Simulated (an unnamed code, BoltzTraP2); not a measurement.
# BaTe: band edges, effective masses and transport, part 2 of 4

Aim: where do the bands of BaTe have their extrema, how heavy are electrons and holes, and what Seebeck coefficient follows?

unnamed code; DFT PBE, scalar-relativistic, plane waves, PAW.

So far, gap on the ground-state mesh (eV): step 2 (a first look on a coarse mesh) 1.42; step 3 (relaxing cell and atoms, k-mesh 8×8×8, smearing width 0.02 eV) 1.66. The relaxed cell has a = 7.065 Å (conventional setting).

The database entry behind the starting cell differs from later determinations by our own check (about 2.5 % short), so it need not match the best structure at ambient conditions.

**6. Band mesh and path**

A mesh of 16×16×16 points at fixed density shows where the extrema lie and feeds the interpolation.

input.yaml reads:

```yaml
crystal:
  lattice:
    - [0.0, 3.5322558747, 3.5322558747]
    - [3.5322558747, 0.0, 3.5322558747]
    - [3.5322558747, 3.5322558747, 0.0]
  atoms:
    - { symbol: Ba, position: [0.0, 0.0, 0.0] }
    - { symbol: Te, position: [0.5, 0.5, 0.5] }
kpoints:
  mp_grid: { grid: [8, 8, 8] }
  band_path:
    path:
      - [[0.0, 0.0, 0.0], [0.5, 0.0, 0.5], [0.625, 0.25, 0.625]]
      - [[0.375, 0.375, 0.75], [0.0, 0.0, 0.0], [0.5, 0.5, 0.5], [0.5, 0.25, 0.75], [0.5, 0.0, 0.5]]
    npoints: 8
hamiltonian:
  xc: pbe
scf:
  occupations: { method: gaussian, width: 0.01 }
  n_extra_bands: 8
output:
  eigenvalues: true
  boltztrap: { nscf_kmesh: [16, 16, 16] }
checkpoint:
  read: start.run
  write: ck
  compress: false
  write_wavefunctions: false
  write_every: 100000
```

Launch:

```sh
> dft run input.yaml --threads 2 --pin off --max-ram 5120MiB --backend cpu --events-out ev --progress --plain --runs-dir out
```

Numbers of over 12 decimals in the logs are rounded to 6 here.

The program printed:

```text
Warning: checkpoint.read: basis.xc_grid differs: saved 2, current 1 (points along each axis for each point of the dense box; where the key is left out runs that use forces, runs that use the stress, dielectric runs by a finite field, finite-displacement phonons, runs of phonons.displacement_patterns under a GGA or a meta-GGA, phonons by method: dfpt, dielectric runs by the response, runs on support functions, runs on [...]
[...]
Crystal: 2 atoms, lattice volume = 88.143 Å³
Basis set: ecut = 420 eV, 1759 PW (Γ)
Bands: 21, of which v1, the nominal top of the filled ones, is band 13 counted from 1 (12 counted from 0)
Symmetry: 48 space group operations
[...]
k-points: 29 of 512
[...]
SCF iter   3: F=-12933.138065 eV  HF=-12933.138065 eV  |F-HF|=2.42e-10  |Δ(HF+E_count)|=  3.80e-10  Δρ=5.42e-7  dr2=2.15e-10  ethr=3.02e-12  ⟨swp⟩=1.0  Hψ=1709  notcnv=0
SCF 1 converged in 3 iterations: F = -12933.138065 eV  dr2 = 2.15e-10
[...]
NSCF: frozen V_eff on 50 k-points
[...]
SCF converged after 3 iterations
Free energy (F): -12933.138065 eV
[...]
Internal energy: -12933.138065 eV  (E = F + TS)
E sigma→0 (E₀):  -12933.138065 eV
Fermi energy:    6.937263 eV
[...]
--- Band table (eV; the first three rows and the last of 29) ---
  k-point 0: bands = [... 9 lower, -3.3220, 6.1097, 6.1097, 6.1097, 8.9810, 9.1308, 9.1308, 9.1308, ... 4 higher]
  k-point 1: bands = [... 9 lower, -3.2204, 5.6312, 5.9042, 5.9042, 9.1115, 9.3128, 9.3128, 9.6450, ... 4 higher]
  k-point 2: bands = [... 9 lower, -2.9845, 4.8317, 5.5131, 5.5131, 9.2597, 9.8012, 9.8012, 10.8581, ... 4 higher]
  k-point 28: bands = [... 9 lower, -2.9473, 4.9296, 5.2365, 5.2365, 9.6328, 9.6328, 10.9179, 11.1968, ... 4 higher]
```

Wall time 7.5 s (2 threads of Arm Neoverse V2, shared host); peak memory 0.39 GiB.

Electronic bands along the path, in eV, zero at the Fermi level of the run; v1 is the highest filled band, c1 the lowest empty one:

```csv
point,v3,v2,v1,c1,c2,c3,c4
Γ,-0.83,-0.83,-0.83,2.04,2.19,2.19,2.19
halfway,-2.24,-1.10,-1.10,1.36,2.91,3.15,3.71
X,-1.89,-1.18,-1.18,0.83,3.64,3.77,4.72
halfway,-1.87,-1.47,-1.29,1.12,3.94,4.14,4.62
U,-2.00,-1.81,-1.53,1.81,4.11,4.31,4.32
jump to K,-2.00,-1.81,-1.53,1.81,4.11,4.31,4.32
halfway,-2.34,-1.65,-1.31,2.53,2.82,3.07,3.71
Γ,-0.83,-0.83,-0.83,2.04,2.19,2.19,2.19
halfway,-2.11,-1.42,-1.42,2.32,2.86,2.86,3.92
L,-2.92,-1.84,-1.84,3.29,3.94,4.08,4.08
halfway,-2.53,-1.77,-1.74,2.87,3.14,4.38,4.56
W,-2.01,-1.70,-1.70,2.70,2.70,3.98,4.26
halfway,-1.85,-1.63,-1.41,1.41,3.79,4.14,4.52
X,-1.89,-1.18,-1.18,0.83,3.64,3.77,4.72
```

The electronic bands as a text plot (rows in eV, shown from -2.9 to 5.5 only):

```
    5.3 |+                  ++  +     ++       +     +
    4.9 |    +     ++++  ++                  ++       +  ++++++++
    4.6 |         +  ++++++   +++              +     ++++    ++++
    4.2 |       ++     ++++   ++ ++         +++ +++++++ +++++++
    3.9 |  ++      +++++   +++              +   ++++     ++++++++
    3.5 |     ++  +++++    +++  +  ++      +   +    ++      +  ++
    3.2 | +  +++++          +++++++      +++ ++ +++++ +    +
    2.8 |+++++++              +++++++++++++ +  +     ++++++
    2.5 |  +++             +    ++++++   ++++++            +
    2.1 |++                        +++++++++                +
    1.8 |  +++            +
    1.4 |     ++         +                                   +
    1.1 |       +++    ++                                     ++
    0.7 |          ++++                                         +
    0.4 |
    0.0 |
   -0.3 |
   -0.7 |
   -1.0 |**********              **********
   -1.4 |          *******    *******    ****                ****
   -1.7 |  **          **********          * ******************
   -2.1 |    *    *****   *      **         *           *****  **
   -2.4 |     ****         ******            **       **
   -2.8 |                                      *******
         Γ           X  U|K            Γ         L        W     X
```

On this path the gap is indirect, 1.66 eV, with the valence top at Γ and the conduction bottom at X. The least direct gap is 2.01 eV.

**7. Curvature at the band edges**

Central differences along 13 directions give the curvature at each extremum. Two step lengths are used, which the caption names.

input.yaml, the sections that differ from step 6:

```yaml
kpoints:
  mp_grid: { grid: [8, 8, 8] }
output:
  eigenvalues: true
  eigenstates:
    kpoints:
      - [0.0, -0.5, -0.5]
      - [0.0, -0.495502592, -0.495502592]
      - [0.004497408, -0.5, -0.495502592]
      - [0.004497408, -0.495502592, -0.5]
      - [0.003180148, -0.496819852, -0.493639705]
      - [-0.003180148, -0.496819852, -0.5]
      - [0.003180148, -0.493639705, -0.496819852]
      - [-0.003180148, -0.5, -0.496819852]
      [... 98 more points cut here ...]
# crystal, hamiltonian, scf, checkpoint: as in step 6
```

The program printed:

```text
[...]
Crystal: 2 atoms, lattice volume = 88.143 Å³
Basis set: ecut = 420 eV, 1759 PW (Γ)
Bands: 21, of which v1, the nominal top of the filled ones, is band 13 counted from 1 (12 counted from 0)
Symmetry: 48 space group operations
[...]
k-points: 29 of 512
[...]
SCF iter   3: F=-12933.138065 eV  HF=-12933.138065 eV  |F-HF|=2.42e-10  |Δ(HF+E_count)|=  3.80e-10  Δρ=5.42e-7  dr2=2.15e-10  ethr=3.02e-12  ⟨swp⟩=1.0  Hψ=1709  notcnv=0
SCF 1 converged in 3 iterations: F = -12933.138065 eV  dr2 = 2.15e-10
[...]
SCF converged after 3 iterations
Free energy (F): -12933.138065 eV
[...]
Internal energy: -12933.138065 eV  (E = F + TS)
E sigma→0 (E₀):  -12933.138065 eV
Fermi energy:    6.937263 eV
[...]
--- Band table (eV; the first three rows and the last of 29) ---
  k-point 0: bands = [... 9 lower, -3.3220, 6.1097, 6.1097, 6.1097, 8.9810, 9.1308, 9.1308, 9.1308, ... 4 higher]
  k-point 1: bands = [... 9 lower, -3.2204, 5.6312, 5.9042, 5.9042, 9.1115, 9.3128, 9.3128, 9.6450, ... 4 higher]
  k-point 2: bands = [... 9 lower, -2.9845, 4.8317, 5.5131, 5.5131, 9.2597, 9.8012, 9.8012, 10.8581, ... 4 higher]
  k-point 28: bands = [... 9 lower, -2.9473, 4.9296, 5.2365, 5.2365, 9.6328, 9.6328, 10.9179, 11.1968, ... 4 higher]
```

Wall time 5.8 s (2 threads); peak memory 0.36 GiB; 11 s of CPU time.

This step gave:

| Quantity | Value |
| --- | --- |
| gap | 1.655 eV |
| least direct gap at the extrema | 2.009 eV |

Principal masses from central differences at 0.008 and 0.03 1/Å; none where several bands meet, where no mass tensor could be fitted or where the gap at the point is too small for a parabola. Band extrema:

```
      band  point  k1    k2    k3  valleys in the zone  degeneracy  E - E_VBM (eV)  direct gap there (eV)  m1 (m_e)  m2 (m_e)  m3 (m_e)  DOS mass of one valley (m_e)  conductivity mass (m_e)  non-parabolicity (1/eV)
conduction      X   0  -0.5  -0.5                    3           1           1.655                  2.009     0.282     0.282      1.33                         0.473                    0.382                        -
   valence      Γ   0     0     0                    1           3               0                  2.871         -         -         -                             -                        -                        -
```

Cartesian directions of the cell. Directional masses, by row:

```csv
band,point,branch from the edge,offset from the edge (eV),m along 100 (m_e),m along 010 (m_e),m along 001 (m_e),m along 110 (m_e),m along 101 (m_e),m along 011 (m_e),m along 111 (m_e)
conduction,X,1,0,1.33,0.282,0.282,0.465,0.465,0.282,0.382
valence,Γ,1,0,1.34,1.34,1.34,1.34,1.34,1.34,0.597
valence,Γ,2,0,1.34,1.34,1.34,0.467,0.467,0.467,0.597
valence,Γ,3,0,0.163,0.163,0.163,0.212,0.212,0.212,0.235
```

Band alignment, in eV, zero at the valence-band maximum:

```
              energy (eV)
conduction X         1.66
   valence Γ         0.00
   valence Γ         0.00
   valence Γ         0.00
```

The refined gap is 1.655 eV, within a few meV of the value on the ground-state mesh. The valence top is threefold here, which spin–orbit coupling would split.

(Part 2 of 4 ends here.)

[Launcher and loader lines and one remark on files are left out of these logs.]

[Logs are printed without paths, hosts, clocks, repeated set-up lines and the standing remarks that a program may print on its own settings, such as how far it seeks lower states.]

[Hosts, paths, dates, database ids (printed as entryN), source tags and the programs' standing remarks are cut or masked in the printed files.]
